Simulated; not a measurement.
## Sb_Zn (+2) in a 72-atom cell of ZnO (P6_3mc)

Aim: the structure, spin and electronic states of Sb_Zn in ZnO (P6_3mc) with charge +2. The model is a cell of 72 host atoms with 1 Zn taken out and 1 Sb put in.

Main program and level: unnamed code; plane-wave PAW DFT, r2SCAN; relaxation and single points of a defect supercell at fixed charge in a uniform background.

**1. Starting point**

The cell holds 72 atoms: 35 Zn, 36 O and 1 Sb. Its edges and angles: a = 9.705 Å, b = 9.705 Å, c = 10.424 Å, α = 90.0°, β = 90.0°, γ = 120.0°. It derives from ZnO (space group P6_3mc). Nearest the centre at fractional (0.444, 0.556, 0.500): Sb38 at 0.00 Å, O11 at 1.97 Å, O43 at 1.97 Å, O35 at 1.97 Å, O40 at 1.98 Å, Zn9 at 3.21 Å, Zn41 at 3.21 Å, Zn13 at 3.21 Å. The cell carries charge +2.

As a file:

```xyz
72
Lattice="9.7047 0.0000 0.0000 -4.8523 8.4045 0.0000 0.0000 0.0000 10.4244" Properties=species:S:1:pos:R:3 pbc="T T T"
Zn    1.6174    0.9338    2.6083
Zn    0.0000    1.8677    0.0022
O     1.6174    0.9338    4.5862
O     0.0000    1.8677    1.9801
Zn    1.6174    0.9338    7.8205
Zn    0.0000    1.8677    5.2144
O     1.6174    0.9338    9.7984
O     0.0000    1.8677    7.1923
Zn    0.0000    3.7353    2.6083
Zn   -1.6174    4.6692    0.0022
O     0.0000    3.7353    4.5862
O    -1.6174    4.6692    1.9801
Zn    0.0000    3.7353    7.8205
Zn   -1.6174    4.6692    5.2144
O     0.0000    3.7353    9.7984
O    -1.6174    4.6692    7.1923
Zn   -1.6174    6.5368    2.6083
Zn   -3.2349    7.4707    0.0022
O    -1.6174    6.5368    4.5862
O    -3.2349    7.4707    1.9801
Zn   -1.6174    6.5368    7.8205
Zn   -3.2349    7.4707    5.2144
O    -1.6174    6.5368    9.7984
O    -3.2349    7.4707    7.1923
Zn    4.8523    0.9338    2.6083
Zn    3.2349    1.8677    0.0022
O     4.8523    0.9338    4.5862
O     3.2349    1.8677    1.9801
Zn    4.8523    0.9338    7.8205
Zn    3.2349    1.8677    5.2144
O     4.8523    0.9338    9.7984
O     3.2349    1.8677    7.1923
Zn    3.2349    3.7353    2.6083
Zn    1.6174    4.6692    0.0022
O     3.2349    3.7353    4.5862
O     1.6174    4.6692    1.9801
Zn    3.2349    3.7353    7.8205
Sb    1.6174    4.6692    5.2144
O     3.2349    3.7353    9.7984
O     1.6174    4.6692    7.1923
Zn    1.6174    6.5368    2.6083
Zn    0.0000    7.4707    0.0022
O     1.6174    6.5368    4.5862
O     0.0000    7.4707    1.9801
Zn    1.6174    6.5368    7.8205
Zn    0.0000    7.4707    5.2144
O     1.6174    6.5368    9.7984
O     0.0000    7.4707    7.1923
Zn    8.0872    0.9338    2.6083
Zn    6.4698    1.8677    0.0022
O     8.0872    0.9338    4.5862
O     6.4698    1.8677    1.9801
Zn    8.0872    0.9338    7.8205
Zn    6.4698    1.8677    5.2144
O     8.0872    0.9338    9.7984
O     6.4698    1.8677    7.1923
Zn    6.4698    3.7353    2.6083
Zn    4.8523    4.6692    0.0022
O     6.4698    3.7353    4.5862
O     4.8523    4.6692    1.9801
Zn    6.4698    3.7353    7.8205
Zn    4.8523    4.6692    5.2144
O     6.4698    3.7353    9.7984
O     4.8523    4.6692    7.1923
Zn    4.8523    6.5368    2.6083
Zn    3.2349    7.4707    0.0022
O     4.8523    6.5368    4.5862
O     3.2349    7.4707    1.9801
Zn    4.8523    6.5368    7.8205
Zn    3.2349    7.4707    5.2144
O     4.8523    6.5368    9.7984
O     3.2349    7.4707    7.1923
```

Screening for the image-charge correction: ε∞ = (5.30, 5.30, 5.34), ε0 = (10.07, 10.07, 10.93), from a response run on this crystal (DFPT, PBEsol) at that run's own cell.

The cell's shortest repeat is 9.7 Å.

The total moment is held at 1 μB.

**2. Geometry, r2SCAN**

Random displacements of about 0.05 Å break the site symmetry at the start, so that the relaxation can reach a distorted minimum if there is one. Forces are taken at one point at (¼, ¼, ¼). The cell holds 2 electrons fewer than the neutral one, with a uniform background that keeps it neutral on the whole. The electron count is odd, so at least one spin is unpaired; this run locks the moment at 1 μB.

Input file qp2_M1.relax/input.yaml:

```yaml
crystal:
  lattice:
    - [3.23489549, 0.0, 0.0]
    - [-1.61744775, 2.80150168, 0.0]
    - [0.0, 0.0, 5.2122085]
  atoms:
    - { symbol: Zn, position: [0.66666667, 0.33333333, 0.50041752] }
    - { symbol: Zn, position: [0.33333333, 0.66666667, 0.00041752] }
    - { symbol: O, position: [0.66666667, 0.33333333, 0.87989248] }
    - { symbol: O, position: [0.33333333, 0.66666667, 0.37989248] }
  supercell: [3, 3, 2]
  defects: [{ substitution: { at: 37, symbol: Sb } }]
total_charge: 2
basis:
  ecutwfc: 500
  xc_grid: 2
hamiltonian:
  xc: r2scan
  pseudopotentials: { kind: paw, paw: { folder: soft_1 } }
kpoints:
  mp_grid: { grid: [1, 1, 1], shift: [0.25, 0.25, 0.25] }
magnetization:
  spin_polarized: true
  initial_magnetization: 1
  spin_locking: { lock_magnetization: hard }
scf:
  occupations: { method: fixed }
  max_iter: 100
output:
  forces: true
  charged_corrections: { epsilon: [5.3, 5.3, 5.34], static_epsilon: [10.07, 10.07, 10.93] }
relax:
  f_tol: 0.02
  max_steps: 80
  random_displacement: { amplitude: 0.05, seed: 5818 }
checkpoint:
  write: "../qp2_M1.relax.run"
  compress: false
  write_wavefunctions: true
  write_every: 100000
```

Run with:

```sh
$ dft run input.yaml --threads 4 --pin off --max-ram 15073MiB --backend cpu --events-out ev --progress --plain --runs-dir out
```

Numbers of over 12 decimals in the logs are rounded to 6 here.

Log:

```text
[... repeated set-up lines and file paths are left out, and long positions are rounded to six places ...]
Warning: This run holds its total moment fixed (magnetization.spin_locking.lock_magnetization: hard) and mixes its density by anderson or broyden (scf.mixing.algorithm, typed or taken by auto). [...]
Engine: dft, aarch64-unknown-linux-gnu
Pseudopotentials: kind: paw
Pseudopotential: Zn, paw, valence charge 12, recommended cutoff 500 eV (meta_gga), soft_1/Zn.paw
Pseudopotential: O, paw, valence charge 6, recommended cutoff 500 eV (meta_gga), soft_1/O.paw
Pseudopotential: Sb, paw, valence charge 15, recommended cutoff 500 eV (meta_gga), soft_1/Sb.paw
Functional definition: r2SCAN
  parameter k0 = 0.174
  parameter k1 = 0.065
  parameter a1 = 4.9479
  exchange = r2scan_x(k0 = k0, k1 = k1, a1 = a1)
  correlation = r2scan_c
Crystal: 72 atoms, lattice volume = 850.248 Å³
Basis set: ecut = 500 eV, 21561 PW (Γ), exchange–correlation on 144×144×160 points (8 copies of the dense FFT grid, shifted against one another)
Bands: 397, of which v1, the nominal top of the filled ones, is band 325 counted from 1 (324 counted from 0)
Symmetry: 1 space group operations
k-points: 1
Non-local potential: Zn, projectors of the file, l = 0: 2, l = 1: 2, l = 2: 3, l = 3: 1
Non-local potential: O, projectors of the file, l = 0: 2, l = 1: 2, l = 2: 1
Non-local potential: Sb, projectors of the file, l = 0: 2, l = 1: 2, l = 2: 2, l = 3: 1
PAW form: soft (Blöchl's): semilocal exchange-correlation on the pseudo side does not see the compensation charge
PAW frozen core: Zn, regenerated for the run's functional (the file was generated under x = pbe(κ = 0.804, μ = 0.219515), c = pbe(β = 0.066725))
PAW frozen core: O, regenerated for the run's functional (the file was generated under x = pbe(κ = 0.804, μ = 0.219515), c = pbe(β = 0.066725))
PAW frozen core: Sb, regenerated for the run's functional (the file was generated under x = pbe(κ = 0.804, μ = 0.219515), c = pbe(β = 0.066725))
PAW one-centre angular grid: Zn, 590 points (default); XC on 160 Gauss nodes
PAW one-centre angular grid: O, 302 points (default); XC on 160 Gauss nodes
PAW one-centre angular grid: Sb, 590 points (default); XC on 160 Gauss nodes
Initial density: superposition of atomic densities (chi_scale 0.1, normalization cell, long waves kept (reshape's long-wave potential 0.09 eV rms))
Starting moments: Σ|m| = 1 μB on 72 of 72 sites
Initial wavefunctions: pseudopotential atomic-orbital guess
Functional: x = r2scan, c = r2scan; τ floored in thin density (d = 2e-4 eV/Å³)
SCF iter   1: F=—  HF=-143430.511356 eV  |F-HF|=—  |Δ(HF+E_count)|=         —  Δρ=6.99e-2 (↑6.72e-2 ↓6.99e-2)  dr2=9.45e1  dr2_τ=4.29e-1  dr2_m=4.81e-2  M=1.000 μB ∫|m|=1.012 μB  β_m=1.20  ethr=3.10e-3  ⟨swp⟩=4.5  Hψ=2895  notcnv=0  defer=140
preconditioner: auto → Resta (q_TF=auto, 2.608 Å⁻¹)  ε∞=5.4  [insulator: Δε(μ)=0.803 eV  Ē_g=15.408 eV  n_scr=242 (ndim 8)  ℏωp=32.4 eV  f_vac=0.000  ε∞_Penn≈5.4]
spin=Collinear: Resta preconditioning applied to the charge; magnetization (m = ρ↑ − ρ↓) channel mixes plain (no charge-response kernel on spin).
SCF iter   2: F=—  HF=-143408.852438 eV  |F-HF|=—  |Δ(HF+E_count)|=    2.17e1  Δρ=3.64e-2 (↑3.64e-2 ↓3.62e-2)  dr2=3.14e1  dr2_τ=9.45e-2  dr2_m=1.33e-2  M=1.000 μB ∫|m|=1.106 μB  β_m=1.20  ethr=3.10e-3  ⟨swp⟩=2.0  Hψ=1443  notcnv=0  defer=135  κ⁻¹=1.0e0(r=1)
SCF iter   3: F=—  HF=-143403.756047 eV  |F-HF|=—  |Δ(HF+E_count)|=    5.10e0  Δρ=9.03e-3 (↑9.01e-3 ↓9.03e-3)  dr2=3.35e0  dr2_τ=1.64e-2  dr2_m=5.04e-3  M=1.000 μB ∫|m|=1.221 μB  β_m=1.20  ethr=3.10e-3  ⟨swp⟩=2.5  Hψ=1430  notcnv=0  defer=137  κ⁻¹=1.4e-2(r=2)
SCF iter   4: F=—  HF=-143403.078044 eV  |F-HF|=—  |Δ(HF+E_count)|=   6.78e-1  Δρ=5.05e-3 (↑4.98e-3 ↓5.05e-3)  dr2=7.16e-1  dr2_τ=8.54e-3  dr2_m=1.79e-3  M=1.000 μB ∫|m|=1.144 μB  β_m=1.20  ethr=5.16e-4  ⟨swp⟩=2.5  Hψ=1477  notcnv=0  defer=140  κ⁻¹=9.0e-3(r=3)
SCF iter   5: F=—  HF=-143403.583161 eV  |F-HF|=—  |Δ(HF+E_count)|=   5.05e-1  Δρ=4.23e-3 (↑4.23e-3 ↓4.21e-3)  dr2=2.65e-1  dr2_τ=1.87e-3  dr2_m=1.57e-4  M=1.000 μB ∫|m|=1.152 μB  β_m=1.20  ethr=1.10e-4  ⟨swp⟩=3.0  Hψ=1308  notcnv=0  defer=141  κ⁻¹=7.8e-4(r=4)
SCF iter   6: F=—  HF=-143403.658732 eV  |F-HF|=—  |Δ(HF+E_count)|=   7.56e-2  Δρ=1.20e-3 (↑1.00e-3 ↓1.20e-3)  dr2=3.28e-2  dr2_τ=2.97e-4  dr2_m=6.32e-4  M=1.000 μB ∫|m|=1.165 μB  β_m=1.20  ethr=4.08e-5  ⟨swp⟩=3.0  Hψ=1521  notcnv=0  defer=141  κ⁻¹=1.8e-4(r=5)
SCF iter   7: F=—  HF=-143403.643967 eV  |F-HF|=—  |Δ(HF+E_count)|=   1.48e-2  Δρ=7.18e-4 (↑7.18e-4 ↓7.02e-4)  dr2=1.20e-2  dr2_τ=9.18e-5  dr2_m=1.38e-5  M=1.000 μB ∫|m|=1.164 μB  β_m=1.20  ethr=5.06e-6  ⟨swp⟩=2.0  Hψ=667  notcnv=0  defer=141  κ⁻¹=5.3e-5(r=6)
SCF iter   8: F=—  HF=-143403.640752 eV  |F-HF|=—  |Δ(HF+E_count)|=   3.22e-3  Δρ=4.31e-4 (↑4.31e-4 ↓4.16e-4)  dr2=1.89e-3  dr2_τ=1.90e-5  dr2_m=6.93e-6  M=1.000 μB ∫|m|=1.164 μB  β_m=1.20  ethr=1.85e-6  ⟨swp⟩=2.0  Hψ=1269  notcnv=0  defer=141  κ⁻¹=1.1e-5(r=7)
SCF iter   9: F=—  HF=-143403.648944 eV  |F-HF|=—  |Δ(HF+E_count)|=   8.19e-3  Δρ=3.70e-4 (↑3.59e-4 ↓3.70e-4)  dr2=1.59e-3  dr2_τ=7.58e-6  dr2_m=2.40e-6  M=1.000 μB ∫|m|=1.165 μB  β_m=1.20  ethr=2.91e-7  ⟨swp⟩=2.0  Hψ=1233  notcnv=0  defer=141  κ⁻¹=4.7e-6(r=8)
SCF iter  10: F=—  HF=-143403.652127 eV  |F-HF|=—  |Δ(HF+E_count)|=   3.18e-3  Δρ=1.17e-4 (↑1.17e-4 ↓1.17e-4)  dr2=3.06e-4  dr2_τ=1.34e-6  dr2_m=8.44e-7  M=1.000 μB ∫|m|=1.165 μB  β_m=1.20  ethr=2.44e-7  ⟨swp⟩=2.0  Hψ=1268  notcnv=0  defer=141  κ⁻¹=8.7e-7(r=8)
SCF iter  11: F=—  HF=-143403.651902 eV  |F-HF|=—  |Δ(HF+E_count)|=   2.25e-4  Δρ=6.27e-5 (↑6.20e-5 ↓6.27e-5)  dr2=1.08e-4  dr2_τ=6.63e-7  dr2_m=1.41e-7  M=1.000 μB ∫|m|=1.164 μB  β_m=1.20  ethr=4.71e-8  ⟨swp⟩=2.0  Hψ=1201  notcnv=0  defer=141  κ⁻¹=5.3e-6(r=8)
SCF iter  12: F=—  HF=-143403.651838 eV  |F-HF|=—  |Δ(HF+E_count)|=   6.40e-5  Δρ=2.85e-5 (↑2.74e-5 ↓2.85e-5)  dr2=1.15e-5  dr2_τ=8.91e-8  dr2_m=1.70e-7  M=1.000 μB ∫|m|=1.164 μB  β_m=1.20  ethr=1.66e-8  ⟨swp⟩=2.0  Hψ=1311  notcnv=0  defer=141  κ⁻¹=3.4e-6(r=8)
SCF iter  13: F=-143403.651841 eV  HF=-143403.651840 eV  |F-HF|=1.24e-6  |Δ(HF+E_count)|=   2.11e-6  Δρ=9.86e-6 (↑9.86e-6 ↓9.54e-6)  dr2=1.89e-6  dr2_τ=2.89e-8  dr2_m=1.11e-8  M=1.000 μB ∫|m|=1.164 μB  ethr=1.54e-9  ⟨swp⟩=3.0  Hψ=2089  notcnv=0
SCF 1 converged in 13 iterations: F = -143403.651841 eV  dr2 = 1.89e-6
  greatest PAW one-centre occupation: 0.996 electrons in one spin orbital (limit 2), on the Sb atom at site 37 (counted from 0), in its partial waves of l = 2
[...]
SCF iter   4: F=—  HF=-143405.951376 eV  |F-HF|=—  |Δ(HF+E_count)|=   4.69e-6  Δρ=1.81e-5 (↑1.81e-5 ↓1.80e-5)  dr2=1.05e-5  dr2_τ=7.64e-8  dr2_m=7.99e-8  M=1.000 μB ∫|m|=1.161 μB  β_m=1.20  ethr=2.66e-8  ⟨swp⟩=2.5  Hψ=1264  notcnv=0  defer=135  κ⁻¹=2.5e-3(r=3)
SCF iter   5: F=—  HF=-143405.952076 eV  |F-HF|=—  |Δ(HF+E_count)|=   7.01e-4  Δρ=1.12e-5 (↑1.12e-5 ↓1.07e-5)  dr2=4.87e-6  dr2_τ=2.58e-8  dr2_m=2.05e-8  M=1.000 μB ∫|m|=1.161 μB  β_m=1.20  ethr=1.61e-9  ⟨swp⟩=2.0  Hψ=1019  notcnv=0  defer=135  κ⁻¹=8.0e-4(r=4)
SCF iter   6: F=—  HF=-143405.952077 eV  |F-HF|=—  |Δ(HF+E_count)|=   1.02e-6  Δρ=5.39e-6 (↑5.10e-6 ↓5.39e-6)  dr2=1.27e-6  dr2_τ=7.71e-9  dr2_m=6.36e-9  M=1.000 μB ∫|m|=1.161 μB  β_m=1.20  ethr=7.50e-10  ⟨swp⟩=2.5  Hψ=1308  notcnv=0  defer=135  κ⁻¹=1.9e-4(r=5)
SCF iter   7: F=—  HF=-143405.952077 eV  |F-HF|=—  |Δ(HF+E_count)|=   5.34e-8  Δρ=2.43e-6 (↑2.31e-6 ↓2.43e-6)  dr2=2.35e-7  dr2_τ=9.02e-10  dr2_m=1.71e-9  M=1.000 μB ∫|m|=1.161 μB  β_m=1.20  ethr=1.95e-10  ⟨swp⟩=2.0  Hψ=1307  notcnv=0  defer=135  κ⁻¹=4.7e-5(r=6)
SCF iter   8: F=—  HF=-143405.952077 eV  |F-HF|=—  |Δ(HF+E_count)|=   3.79e-8  Δρ=1.73e-6 (↑1.73e-6 ↓1.71e-6)  dr2=1.04e-7  dr2_τ=2.73e-10  dr2_m=2.95e-10  M=1.000 μB ∫|m|=1.161 μB  β_m=1.20  ethr=1.54e-11  ⟨swp⟩=4.0  Hψ=2102  notcnv=0  κ⁻¹=1.1e-5(r=7)
SCF iter   9: F=-143405.952077 eV  HF=-143405.952077 eV  |F-HF|=3.90e-9  |Δ(HF+E_count)|=   4.06e-8  Δρ=6.75e-7 (↑6.33e-7 ↓6.75e-7)  dr2=1.19e-8  dr2_τ=7.28e-11  dr2_m=2.35e-10  M=1.000 μB ∫|m|=1.161 μB  ethr=1.54e-11  ⟨swp⟩=4.0  Hψ=2384  notcnv=0
SCF 5 converged in 9 iterations: F = -143405.952077 eV  dr2 = 1.19e-8
relax step   5: F+E_penalty+E_count = -143405.95207724 eV  Δ(F+E_penalty+E_count) = -8.841e-4 eV  max|allowed force component| = 1.517e-2 eV/Å  Δτ_max = 0.0055 Å  (9 SCF iters, accepted)
NSCF: frozen V_eff on 1 k-points
the band table was solved once a step of the walk had ended and its energy, with any forces and stress, was formed, with the checks that follow a solve (3076 applications of the Hamiltonian). They found nothing against the state; [...]
iter 1 solved again at ethr=1.84e-12 eV; its pass at ethr=3.10e-3 eV (dr2=1.20e-8 eV) is discarded
SCF iter   1: F=—  HF=-143405.952077 eV  |F-HF|=—  |Δ(HF+E_count)|=         —  Δρ=6.74e-7 (↑6.33e-7 ↓6.74e-7)  dr2=1.19e-8  dr2_τ=7.30e-11  dr2_m=2.35e-10  M=1.000 μB ∫|m|=1.161 μB  β_m=1.20  ethr=1.84e-12  ⟨swp⟩=2.0  Hψ=2824  notcnv=0
SCF iter   2: F=-143405.952077 eV  HF=-143405.952077 eV  |F-HF|=1.34e-9  |Δ(HF+E_count)|=  1.16e-10  Δρ=4.41e-7 (↑4.41e-7 ↓4.37e-7)  dr2=6.59e-9  dr2_τ=3.10e-11  dr2_m=7.60e-12  M=1.000 μB ∫|m|=1.161 μB  ethr=1.83e-12  ⟨swp⟩=2.5  Hψ=1454  notcnv=0
SCF 6 converged in 2 iterations: F = -143405.952077 eV  dr2 = 6.59e-9
NSCF: frozen V_eff on 1 k-points
the band table was solved once a step of the walk had ended and its energy, with any forces and stress, was formed, with the checks that follow a solve (2226 applications of the Hamiltonian). They found nothing against the state; [...]
SCF converged after 2 iterations
Stability not checked: this state was not tested for a lower state beside it, because the mixer in use, unlike msr1, does not test its closes by its own steps (another_mixer; see scf.mixing.algorithm and scf.lower_state_search)
Magnetization: 1.0000 μB (325.0000 up, 324.0000 down)
Absolute magnetization: 1.1369 μB (∫|ρ↑−ρ↓|, with the PAW one-centre terms)
Spin contamination: 0.0033 ħ² per cell (⟨S²⟩ above its minimum at these occupations)
Per-site moments (μB) at R_I (Å): [(0.000274523, 0.806239), (0.000487207, 0.808330), (0.00677102, 0.803357), [... 69 left out ...]
Free energy (F): -143405.952077 eV
Harris-Foulkes:  -143405.952077 eV  (|F-HF|=1.34e-9)
Internal energy: -143405.952077 eV  (E = F + TS)
E sigma→0 (E₀):  -143405.952077 eV
Fermi energy:    7.976687 (↑ 7.976687, ↓ 7.028439) eV
--- Per-component energies (eV) ---
  E_band       = 749.358334
  E_kinetic    = 11338.364567
  E_local      = -79336.542044  (includes V_loc(G=0)·N_el)
  E_nonlocal   = 31356.794731
  E_hartree    = 29976.042573
  E_xc         = -5051.592879
  E_vxc        = -5509.755532  (∫ρ·V_xc dr)
  E_paw        = -77643.384925  (= ΣΔE_a)
  E_vpaw       = -17376.489675  (= ΣTr[D̂ρ^β])
  E_aug_tail   = 0.011572  (compensation charges beyond the density's cutoff)
  E_vtau       = 324.888692  (kinetic-family band-sum trace: ∫τ·v_τ [+ j·A + Jᵃ·Aᵃ] dr)
  E_ewald      = -54038.610258
  E_core_change = -7.035414  (= ΣΔE_core)
  E_smearing   = -0.000000  (= −TS)
  E_closure    = -0.000000  (closes the sum)
  E_deformation_potential = 28.771581  (in the stress; not in F)
  Σ components = -143405.952077   (vs F -143405.952077, Δ=0.00e0)
--- Forces (eV/Å), atoms counted from 1 ---
  atom   1  Zn    -0.00060729    -0.00190551    -0.00005492
  atom   2  Zn     0.00006980    -0.00255683    -0.00048837
  [... 6 atoms left out ...]
  atom   9  Zn     0.00231445     0.00059562    -0.00688516
  [... 1 atom left out ...]
  atom  11  O      0.00583920     0.00531045    -0.00071988
  [... 1 atom left out ...]
  atom  13  Zn    -0.00516244     0.00078175     0.00110952
  [... 19 atoms left out ...]
  atom  33  Zn     0.00080024     0.00183641    -0.00937649
  [... 1 atom left out ...]
  atom  35  O     -0.00321888     0.00314105    -0.00545874
  [... 2 atoms left out ...]
  atom  38  Sb     0.00051630     0.00344979    -0.00570976
  [... 1 atom left out ...]
  atom  40  O     -0.00360904     0.00211995     0.01530803
  atom  41  Zn    -0.00223192    -0.00054277    -0.00580991
  [... 1 atom left out ...]
  atom  43  O     -0.00176694    -0.01211108    -0.00007223
  [... 1 atom left out ...]
  atom  45  Zn    -0.00824489     0.00366779     0.00204620
  [... 27 atoms left out ...]
  max |Σ_I F_I| component: 9.81e-3 eV/Å
--- Charged-cell corrections in eV (Makov–Payne, q = +2.000 e, ε = [10.070, 10.070, 10.930]) ---
  F (periodic)     = -143405.952077  (uncorrected; the corrections below are reported, never added to it)
  E_corr1          = +0.837245  (monopole, q²α_M/2ε̄L, of the cell on which ε is isotropic)
  F Makov-Payne    = -143405.114832  (F + E_corr1; no measured alignment; for a localised charge, not one spread in a band: unchecked)
  no potential alignment in this run, which stands beside a crystal: run the host's input off dft write-host-input, and read the two finished runs by dft place-levels (neither reads a slab, a wire or a sheet, whose cell leaves a vacuum)
--- Band table (eV) ---
  k-point 0 ↑: bands = ["-23.1851", "-23.1829", "-23.1751", "-23.0771", [... 389 left out ...] "17.7607", "17.8385", "17.9726", "18.0643"]
  k-point 0 ↓: bands = ["-23.0944", "-23.0930", "-23.0899", "-22.9821", [... 389 left out ...] "17.7777", "17.8554", "17.9987", "18.0789"]
--- Relaxed structure (5 steps of the walk, 5 accepted, 0 SCFs on fresh bases) ---
  F+E_penalty+E_count = -143405.95207724 eV   max|allowed force component| = 1.517e-2 eV/Å
  atoms:
    - { symbol: Zn, position: [0.221984, 0.110059, 0.249125] }
    - { symbol: Zn, position: [0.109641, 0.219821, 0.000386] }
    [... 6 atoms left out ...]
    - { symbol: Zn, position: [0.217821, 0.442552, 0.237574] }
    [... 1 atom left out ...]
    - { symbol: O, position: [0.220134, 0.444158, 0.438265] }
    [... 1 atom left out ...]
    - { symbol: Zn, position: [0.210944, 0.438935, 0.759089] }
    [... 19 atoms left out ...]
    - { symbol: Zn, position: [0.558486, 0.442177, 0.237506] }
    [... 1 atom left out ...]
    - { symbol: O, position: [0.557222, 0.443232, 0.437713] }
    [... 2 atoms left out ...]
    - { symbol: Sb, position: [0.445243, 0.556586, 0.501182] }
    [... 1 atom left out ...]
    - { symbol: O, position: [0.444331, 0.555977, 0.695188] }
    - { symbol: Zn, position: [0.558510, 0.783301, 0.237361] }
    [... 1 atom left out ...]
    - { symbol: O, position: [0.557107, 0.781880, 0.437766] }
    [... 1 atom left out ...]
    - { symbol: Zn, position: [0.561796, 0.789635, 0.759063] }
    [... 27 atoms left out ...]
```

Elapsed: 6.2 min, on 4 threads of Arm Neoverse V2, shared host; peak memory 5.1 GiB.

Step by step:

| step | energy less that of the first step (eV) | largest force component (eV/Å) |
| --- | --- | --- |
| 1 | 0.0000 | 2.0666 |
| 2 | -1.4822 | 1.1741 |
| 3 | -2.2655 | 0.1897 |
| 4 | -2.2994 | 0.0314 |
| 5 | -2.3002 | 0.0152 |

The atoms that moved most (Å, from the sites as typed, ahead of the random displacement, the mean shift of all atoms taken out):

| atom | dx | dy | dz | length |
| --- | --- | --- | --- | --- |
| Zn33 | 0.040 | -0.024 | -0.134 | 0.142 |
| Zn41 | 0.003 | 0.041 | -0.136 | 0.142 |
| Zn9 | -0.033 | -0.021 | -0.133 | 0.139 |
| Zn37 | 0.086 | -0.051 | 0.090 | 0.134 |
| Zn13 | -0.082 | -0.051 | 0.091 | 0.133 |
| Zn45 | 0.004 | 0.095 | 0.091 | 0.131 |
| Zn46 | -0.076 | 0.061 | 0.021 | 0.100 |
| Zn14 | -0.089 | 0.035 | 0.023 | 0.098 |

The largest force component ends at 0.0152 eV/Å, within the tolerance of 0.02 eV/Å. The energy fell by 2.30 eV, counted from the randomly displaced start.

Neighbours of Sb38 at the end:

| atom | distance (Å) |
| --- | --- |
| O11 | 2.002 |
| O43 | 2.006 |
| O35 | 2.006 |
| O40 | 2.022 |
| O36 | 3.184 |
| Zn62 | 3.315 |
| Zn70 | 3.316 |
| Zn30 | 3.321 |
| Zn6 | 3.323 |
| Zn46 | 3.325 |
| Zn45 | 3.326 |
| Zn14 | 3.328 |
| Zn37 | 3.330 |
| Zn13 | 3.333 |
| Zn41 | 3.346 |
| Zn9 | 3.347 |

(Part 1 of 2 ends here.)

[Logs are printed without paths, hosts, clocks, repeated set-up lines and the standing remarks that a program may print on its own settings, such as how far it seeks lower states.]

[Hosts, paths, dates, database ids (printed as entryN), source tags and the programs' standing remarks are cut or masked in the printed files.]

[A defect's name tells the site on which it was built; relaxed atoms can leave that site.]

[For some hosts the program warned that the k-mesh of the response run may be too coarse for force constants and the static dielectric constant; such warnings are not shown here.]
